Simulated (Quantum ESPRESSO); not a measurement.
# O K-edge XANES of RbPO3 (Cmcm)

Aim: the near-edge shape at the O K edge of RbPO3 (Cmcm), and what the core hole does to it.

Method: X-ray absorption near-edge structure, plane-wave PAW PBEsol, one-electron final states by a Lanczos continued fraction, in Quantum ESPRESSO 7.5.

### 1. Set-up

Symmetry: Cmcm, No. 63, orthorhombic system. Conventional cell: a = 6.074 Å, b = 13.382 Å, c = 4.863 Å, α = 90.00°, β = 90.00°, γ = 90.00°. Nearest to Rb lie 6 O at 3.00 to 3.09 Å. P has 4 O at 1.50 to 1.60 Å nearest. Nearest to O lie 2 P at 1.60 Å. Nearest to O lie 1 P at 1.50 Å and 3 Rb at 3.00 to 3.09 Å. Farther neighbours and most contacts between anions are not listed.

### 2. Ground state of the crystal

The ground state comes first: it tells whether the system has a gap, which decides how the excited electron is treated.

The PAW data sets are made with ld1.x, with reconstruction data.

scf.in reads:

```
&control
   calculation='scf', prefix='x', pseudo_dir='../pp', outdir='tmp', tprnfor=.true.
/
&system
   ibrav=0, nat=10, ntyp=5, nbnd=39
   ecutwfc=50, ecutrho=360
   occupations='smearing', smearing='mv', degauss=0.015
/
&electrons
   conv_thr=1.0e-07, electron_maxstep=120
   mixing_beta=0.5
/
ATOMIC_SPECIES
Rb 1.0 Rb.pbesol-spn-kjpaw.UPF
P 1.0 P.pbesol-nl-kjpaw.UPF
O3 1.0 O.pbesol-n-kjpaw.UPF
O 1.0 O.pbesol-n-kjpaw.UPF
O4 1.0 O.pbesol-n-kjpaw.UPF
CELL_PARAMETERS angstrom
  3.03688200 -6.69123400 0.00000000
  3.03688200 6.69123400 0.00000000
  0.00000000 0.00000000 4.86253100
ATOMIC_POSITIONS crystal
Rb   0.65611600 0.34388400 0.75000000
Rb   0.34388400 0.65611600 0.25000000
P    0.92239700 0.07760300 0.75000000
P    0.07760300 0.92239700 0.25000000
O3   0.00000000 0.00000000 0.00000000
O    0.00000000 0.00000000 0.50000000
O4   0.34767100 0.07888400 0.25000000
O    0.92111600 0.65232900 0.25000000
O    0.65232900 0.92111600 0.75000000
O    0.07888400 0.34767100 0.75000000
K_POINTS automatic
5 5 6 0 0 0
```

Run with:

```console
$ OMP_NUM_THREADS=1 mpirun --oversubscribe --bind-to none -np 4 pw.x -nk 4 -in scf.in > scf.out
```

The log of the run:

```text
     [... banner and references ...]
G-vector sticks info
     --------------------

     Using Slab Decomposition

     bravais-lattice index     =            0
     lattice parameter (alat)  =      13.8860  a.u.
     unit-cell volume          =    1333.5924 (a.u.)^3
     number of atoms/cell      =           10
     number of atomic types    =            5
     number of electrons       =        64.00
     number of Kohn-Sham states=           39
     kinetic-energy cutoff     =      50.0000  Ry
     charge density cutoff     =     360.0000  Ry
     scf convergence threshold =      1.0E-07
     mixing beta               =       0.5000
     number of iterations used =            8  plain     mixing
     Exchange-correlation= SLA  PW   PSX  PSC
                           (   1   4  10   8   0   0   0)

     celldm(1)=  13.885985  celldm(2)=   0.000000  celldm(3)=   0.000000
     celldm(4)=   0.000000  celldm(5)=   0.000000  celldm(6)=   0.000000

     crystal axes: (cart. coord. in units of alat)
               a(1) = (   0.413285  -0.910602   0.000000 )
               a(2) = (   0.413285   0.910602   0.000000 )
               a(3) = (   0.000000   0.000000   0.661736 )

     reciprocal axes: (cart. coord. in units 2 pi/alat)
               b(1) = (  1.209818 -0.549088  0.000000 )
               b(2) = (  1.209818  0.549088 -0.000000 )
               b(3) = ( -0.000000  0.000000  1.511177 )

     PseudoPot. #1 for Rb:     Pseudo is Projector augmented-wave + core cor, Zval =  9.0

     ../pp/P.pbesol-nl-kjpaw.UPF
     Pseudo is Projector augmented-wave + core cor, Zval =  5.0
     Shape of augmentation charge: PSQ
     Using radial grid of 1147 points,  4 beta functions with:
                l(1) =   0
                l(2) =   0
                l(3) =   1
                l(4) =   1
     Q(r) pseudized with 0 coefficients

     ../pp/O.pbesol-n-kjpaw.UPF
     Pseudo is Projector augmented-wave + core cor, Zval =  6.0
     Shape of augmentation charge: PSQ
     Using radial grid of 1095 points,  4 beta functions with:
                l(1) =   0
[...]
Q(r) pseudized with 0 coefficients

     ../pp/O.pbesol-n-kjpaw.UPF
     Pseudo is Projector augmented-wave + core cor, Zval =  6.0
     Shape of augmentation charge: PSQ
     Using radial grid of 1095 points,  4 beta functions with:
[...]
Q(r) pseudized with 0 coefficients

     ../pp/O.pbesol-n-kjpaw.UPF
     Pseudo is Projector augmented-wave + core cor, Zval =  6.0
     Shape of augmentation charge: PSQ
     Using radial grid of 1095 points,  4 beta functions with:
[...]
l(2) =   0
                l(3) =   1
                l(4) =   1
     Q(r) pseudized with 0 coefficients

     atomic species   valence    mass     pseudopotential
     Rb                9.00     1.00000     Rb( 1.00)
     P                 5.00     1.00000     P ( 1.00)
     O3                6.00     1.00000     O ( 1.00)
     O                 6.00     1.00000     O ( 1.00)
     O4                6.00     1.00000     O ( 1.00)

     No symmetry found

   Cartesian axes

     site n.     atom                  positions (alat units)
         1        Rb     tau(   1) = (   0.4132854  -0.2843189   0.4963018  )
         2        Rb     tau(   2) = (   0.4132854   0.2843189   0.1654339  )
         3        P      tau(   3) = (   0.4132854  -0.7692707   0.4963018  )
         4        P      tau(   4) = (   0.4132854   0.7692707   0.1654339  )
         5        O3     tau(   5) = (   0.0000000   0.0000000   0.0000000  )
         6        O      tau(   6) = (   0.0000000   0.0000000   0.3308678  )
         7        O4     tau(   7) = (   0.1762890  -0.2447579   0.1654339  )
         8        O      tau(   8) = (   0.6502819  -0.2447579   0.1654339  )
         9        O      tau(   9) = (   0.6502819   0.2447579   0.4963018  )
[...]
Davidson diagonalization with overlap
     ethr =  1.00E-02,  avg # of iterations =  5.7

     total energy              =    -827.09569743 Ry
     estimated scf accuracy    <       3.02455434 Ry

     iteration #  2     ecut=    50.00 Ry     beta= 0.50
     Davidson diagonalization with overlap
     ethr =  4.73E-03,  avg # of iterations =  4.7

     total energy              =    -828.50618539 Ry
     estimated scf accuracy    <       0.98716097 Ry

     iteration #  3     ecut=    50.00 Ry     beta= 0.50
     Davidson diagonalization with overlap
     ethr =  1.54E-03,  avg # of iterations =  2.2

     total energy              =    -828.65361417 Ry
     estimated scf accuracy    <       0.15520937 Ry

     iteration #  4     ecut=    50.00 Ry     beta= 0.50
     Davidson diagonalization with overlap
     ethr =  2.43E-04,  avg # of iterations = 10.1

     total energy              =    -828.73104071 Ry
     estimated scf accuracy    <       0.02834527 Ry

     iteration #  5     ecut=    50.00 Ry     beta= 0.50
     Davidson diagonalization with overlap
     c_bands:  1 eigenvalues not converged
     c_bands:  1 eigenvalues not converged
     c_bands:  1 eigenvalues not converged
     c_bands:  1 eigenvalues not converged
     c_bands:  1 eigenvalues not converged
[...]
ethr =  4.43E-05,  avg # of iterations = 15.6

     total energy              =    -828.73979947 Ry
     estimated scf accuracy    <       0.03254600 Ry

[...]
c_bands:  1 eigenvalues not converged
     c_bands:  1 eigenvalues not converged
[...]
c_bands:  1 eigenvalues not converged
[...]
total energy              =    -828.74346969 Ry
[...]
iteration # 15     ecut=    50.00 Ry     beta= 0.50
     Davidson diagonalization with overlap
     ethr =  6.26E-09,  avg # of iterations =  1.9

     total energy              =    -828.74346908 Ry
     estimated scf accuracy    <       0.00000269 Ry

     iteration # 16     ecut=    50.00 Ry     beta= 0.50
     Davidson diagonalization with overlap
     ethr =  4.20E-09,  avg # of iterations =  2.1

     total energy              =    -828.74346912 Ry
     estimated scf accuracy    <       0.00000063 Ry

     iteration # 17     ecut=    50.00 Ry     beta= 0.50
     Davidson diagonalization with overlap
     ethr =  9.88E-10,  avg # of iterations =  5.1

     End of self-consistent calculation

          k = 0.0000 0.0000 0.0000 (  7965 PWs)   bands (ev):

   -22.3101 -22.2932 -19.6799 -17.2004 -17.0832 -15.9169 -15.3522 -15.3242
    -9.8201  -6.6217  -6.5605  -6.4577  -6.4018  -6.3883  -6.3869  -6.2528
    -3.5831  -3.3189  -3.2691  -1.7801  -1.4477  -1.4077  -0.3277  -0.3251
    -0.3058  -0.2961   0.2656   0.6426   1.3105   1.3191   1.5334   1.8670
     6.3709   8.6236   8.9143   9.0447   9.7347   9.9339  10.1041

     [... bands of 75 further k-points ...]

     the Fermi energy is     3.6895 ev

!    total energy              =    -828.74346953 Ry
     total all-electron energy =    -14184.523144 Ry
     estimated scf accuracy    <       0.00000009 Ry
     smearing contrib. (-TS)   =       0.00000000 Ry
     internal energy E=F+TS    =    -828.74346953 Ry

     The total energy is F=E-TS. E is the sum of the following terms:
     one-electron contribution =    -183.11723830 Ry
     hartree contribution      =     122.35166286 Ry
     xc contribution           =     -92.19810361 Ry
     ewald contribution        =    -182.27180745 Ry
     one-center paw contrib.   =    -493.50798304 Ry

     convergence has been achieved in  17 iterations

     Forces acting on atoms (cartesian axes, Ry/au):

     atom    1 type  1   force =    -0.00000018   -0.00417424    0.00000042
     atom    2 type  1   force =    -0.00000066    0.00417423    0.00000021
     atom    3 type  2   force =    -0.00000072   -0.00313443   -0.00000089
     atom    4 type  2   force =     0.00000080    0.00313426    0.00000073
     atom    5 type  3   force =    -0.00000057    0.00000020    0.00000049
     atom    6 type  4   force =    -0.00000073    0.00000047    0.00000036
     atom    7 type  5   force =     0.00517096   -0.00453636   -0.00000042
     atom    8 type  4   force =    -0.00517208   -0.00453909   -0.00000031
     atom    9 type  4   force =    -0.00516902    0.00453740    0.00000003
     atom   10 type  4   force =     0.00517219    0.00453753   -0.00000063

     Total force =     0.015615     Total SCF correction =     0.000732

     XML data file, charge density, pseudopotentials, collected wavefunctions

=------------------------------------------------------------------------------=
   JOB DONE.
=------------------------------------------------------------------------------=
```

Elapsed: 3.9 min, on 4 MPI ranks of Intel Xeon Platinum 8488C (Sapphire Rapids), shared host; peak memory 0.36 GiB; 16 min of CPU time.

Absorbing atoms carry a label of their own (element plus a letter or digit), as the spectrum program needs them as separate species.

The mesh shows a gap of 4.50 eV, so the hole is first treated in a charged cell, without the excited electron.

### 3. Spectrum without a core hole, O atom 5

Without a hole the spectrum is the empty density of states of the right symmetry on the absorber, weighted by matrix elements. It needs only the small cell and serves as the baseline.

The absorber has 2 P at 1.60 Å (linear, site symmetry 2/m).

xspectra.in reads:

```
&input_xspectra
   calculation='xanes_dipole', edge='K'
   prefix='x', outdir='tmp', xiabs=3, xe0=4.1189
   xonly_plot=.false., x_save_file='xanes.sav'
   xniter=3000, xcheck_conv=20, xerror=0.005
   xcoordcrys=.false., xepsilon(1)=1, xepsilon(2)=0, xepsilon(3)=0
/
&plot
   xnepoint=413, xemin=-10, xemax=45, terminator=.true., cut_occ_states=.true.
   xgamma=0.4
/
&pseudos
   filecore='../O.wfc'
/
&cut_occ
   cut_desmooth=0.1, cut_stepl=0.05, cut_stepu=0.05, cut_ierror=1e-5
/
4 4 5 0 0 0
```

Run with:

```console
$ OMP_NUM_THREADS=1 mpirun --oversubscribe --bind-to none -np 4 xspectra.x -nk 4 -in xspectra.in > xspectra.out
```

The log of the run:

```text
     [... banner and references ...]
Reading input_file

     calculation: xanes_dipole

     xepsilon  [cartesian coordinates]:   1.000000   0.000000   0.000000

     xonly_plot: FALSE
        => complete calculation: Lanczos + spectrum plot

     filecore (core-wavefunction file): ../O.wfc

     main plot parameters:
        cut_occ_states: TRUE
        gamma_mode:  constant
        -> using xgamma [eV]:  0.40
        xemin [eV]: -10.00
        xemax [eV]:  45.00
        xnepoint:  413
        xe0 [eV]:   4.118900 (energy zero read in input file)

[...]
Results of STEP 1 successfully written in x_save_file
     x_save_file name:
     ->  xanes.sav
     x_save_file version:  2

     ... End STEP 1 ...

     ... Begin STEP 2 ...

     The spectrum is calculated using the following parameters:
        xe0 [eV]:    4.1189
        the occupied states are elimintate from the spectrum
        xemin [eV]: -10.00
        xemax [eV]:  45.00
        xnepoint:  413
        constant broadening parameter [eV]:    0.400
        Core level energy [eV]:  -543.1
         (from electron binding energy of neutral atoms in X-ray data booklet)

     Cross-section successfully written in xanes.dat

     ... End STEP 2 ...

                                END JOB XSpectra
```

The job ended after 3.3 min (4 MPI ranks; peak memory 0.23 GiB; 13 min of CPU time).

The O K spectrum, O atom 5, no core hole (energy from the lowest empty level; intensity scaled to a mean of 1 over the first 20 eV; the points at xe0, where the cut of filled states can leave a spike, are interpolated; polarised curves are means over the symmetry-equivalent atoms):

```
E (eV)  isotropic  ε ∥ x  ε ∥ y  ε ∥ z
  -2.0       0.03   0.03   0.04   0.03
  -1.5       0.04   0.03   0.04   0.04
  -1.0       0.04   0.04   0.05   0.05
  -0.5       0.05   0.05   0.06   0.05
   0.0       0.07   0.06   0.08   0.07
   0.5       0.10   0.09   0.11   0.10
   1.0       0.15   0.13   0.17   0.14
   1.5       0.23   0.20   0.28   0.22
   2.0       0.39   0.33   0.49   0.34
   2.5       0.61   0.49   0.78   0.55
   3.0       0.67   0.56   0.80   0.65
   3.5       0.74   0.89   0.75   0.57
   4.0       1.00   1.31   0.94   0.76
   4.5       1.41   1.50   1.51   1.21
   5.0       1.69   1.27   2.08   1.73
   5.5       1.67   1.06   2.48   1.47
   6.0       1.59   0.78   2.44   1.55
   6.5       1.72   0.82   2.27   2.07
   7.0       1.79   1.09   2.23   2.04
   7.5       1.77   1.25   1.93   2.12
   8.0       2.04   1.38   1.57   3.19
   8.5       1.97   1.84   1.26   2.81
   9.0       1.69   1.64   1.12   2.30
   9.5       1.21   1.09   0.88   1.66
  10.0       1.05   0.84   0.75   1.55
  10.5       1.05   1.00   0.80   1.34
  11.0       1.16   1.41   0.90   1.18
  11.5       1.18   1.65   0.80   1.07
  12.0       1.07   1.44   0.86   0.93
  12.5       1.12   1.35   1.14   0.88
  13.0       1.21   1.38   1.47   0.77
  13.5       1.31   1.42   1.68   0.83
  14.0       1.21   1.40   1.43   0.79
  14.5       1.02   1.26   1.08   0.71
  15.0       0.86   0.97   0.81   0.81
  15.5       0.78   0.72   0.69   0.95
  16.0       0.64   0.61   0.53   0.78
  16.5       0.62   0.53   0.58   0.74
  17.0       0.59   0.41   0.62   0.76
  17.5       0.52   0.32   0.57   0.66
  18.0       0.46   0.29   0.53   0.56
  18.5       0.47   0.29   0.54   0.58
  19.0       0.51   0.29   0.56   0.67
  19.5       0.50   0.29   0.52   0.69
  20.0       0.55   0.33   0.51   0.80
  20.5       0.58   0.34   0.52   0.89
  21.0       0.68   0.38   0.59   1.07
  21.5       0.67   0.43   0.60   0.98
  22.0       0.64   0.41   0.65   0.87
  22.5       0.64   0.39   0.71   0.83
  23.0       0.60   0.39   0.68   0.74
  23.5       0.56   0.39   0.66   0.63
  24.0       0.62   0.45   0.76   0.64
  24.5       0.67   0.50   0.75   0.76
  25.0       0.67   0.48   0.75   0.80
  25.5       0.72   0.49   0.84   0.83
  26.0       0.75   0.44   0.93   0.88
  26.5       0.72   0.46   0.88   0.82
  27.0       0.69   0.50   0.85   0.72
  27.5       0.74   0.56   0.94   0.72
  28.0       0.81   0.58   1.00   0.86
  28.5       0.80   0.55   0.95   0.91
  29.0       0.73   0.56   0.83   0.81
  29.5       0.69   0.59   0.77   0.73
  30.0       0.69   0.62   0.73   0.72
  30.5       0.73   0.65   0.74   0.80
  31.0       0.74   0.65   0.70   0.87
  31.5       0.71   0.58   0.72   0.84
  32.0       0.65   0.57   0.65   0.73
```

Main maxima below 24 eV (height): 5.1 eV (1.70), 6.7 eV (1.84), 8.2 eV (2.08), 11.2 eV (1.18), 13.6 eV (1.31) and 21.3 eV (0.69). A K edge sees empty p states on the absorber.

### 4. Another broadening

The final state's lifetime shortens with energy, so measured features broaden above the edge; the saved Lanczos coefficients are redrawn with a width that grows.

xspectra_plot.in reads:

```
&input_xspectra
   calculation='xanes_dipole', edge='K'
   prefix='x', outdir='tmp', xiabs=3, xe0=4.1189
   xonly_plot=.true., x_save_file='xanes.sav'
   xniter=3000, xcheck_conv=20, xerror=0.005
   xcoordcrys=.false., xepsilon(1)=1, xepsilon(2)=0, xepsilon(3)=0
/
&plot
   xnepoint=413, xemin=-10, xemax=45, terminator=.true., cut_occ_states=.true.
   gamma_mode='variable', gamma_energy(1)=4, gamma_energy(2)=25, gamma_value(1)=0.3, gamma_value(2)=2.5
/
&pseudos
   filecore='../O.wfc'
/
&cut_occ
   cut_desmooth=0.1, cut_stepl=0.05, cut_stepu=0.05, cut_ierror=1e-5
/
4 4 5 0 0 0
```

Run with:

```console
$ OMP_NUM_THREADS=1 xspectra.x -in xspectra_plot.in > xspectra_plot.out
```

The log of the run:

```text
     [... banner and references ...]
Reading input_file
     -------------------------------------------------------------------------

     calculation: xanes_dipole

     xonly_plot: TRUE
        => only the spectrum plot

     main plot parameters:
        cut_occ_states: TRUE
        gamma_mode:  variable
        -> first, constant up to point ( 4.00, 0.30) [eV]
        -> then, linear up to point (25.00, 2.50) [eV]
        -> finally, constant up to xemax
        xemin [eV]: -10.00
        xemax [eV]:  45.00
        xnepoint:  413
[...]
xemin [eV]: -10.00
        xemax [eV]:  45.00
        xnepoint:  413
        energy-dependent broadening parameter:
         -> first, constant up to point ( 4.00, 0.30) [eV]
         -> then, linear up to point (25.00, 2.50) [eV]
         -> finally, constant up to xemax
        Core level energy [eV]:  -543.1
         (from electron binding energy of neutral atoms in X-ray data booklet)

     Cross-section successfully written in xanes.dat

     -------------------------------------------------------------------------
                                END JOB XSpectra
     -------------------------------------------------------------------------
[key lines of the parts left out:]
Fermi level [eV]:   1.8670
```

It took 4.9 s on 1 MPI rank; peak memory 0.05 GiB.

With a Lorentzian half width 0.3 eV up to 4 eV, rising linearly to 2.5 eV at 25 eV (counted from xe0, 2.3 eV below the zero used here), the maxima are 7.9 eV (1.75).

(Part 1 of 4 ends here.)

[Banner, clock and machine lines of the logs are left out without a mark of their own.]

[Logs are printed without paths, hosts, clocks, repeated set-up lines and the standing remarks that a program may print on its own settings, such as how far it seeks lower states.]

[Hosts, paths, dates, database ids (printed as entryN), source tags and the programs' standing remarks are cut or masked in the printed files.]

[Lists of maxima count a maximum above −3 eV only where it reaches 4 % of the highest in the window and stands out from its surroundings by 2 % of it (1.5 % where it reaches 55 %); shoulders and weaker maxima are passed over, and of the rest the first, up to two pre-edge ones and the few strongest are named.]
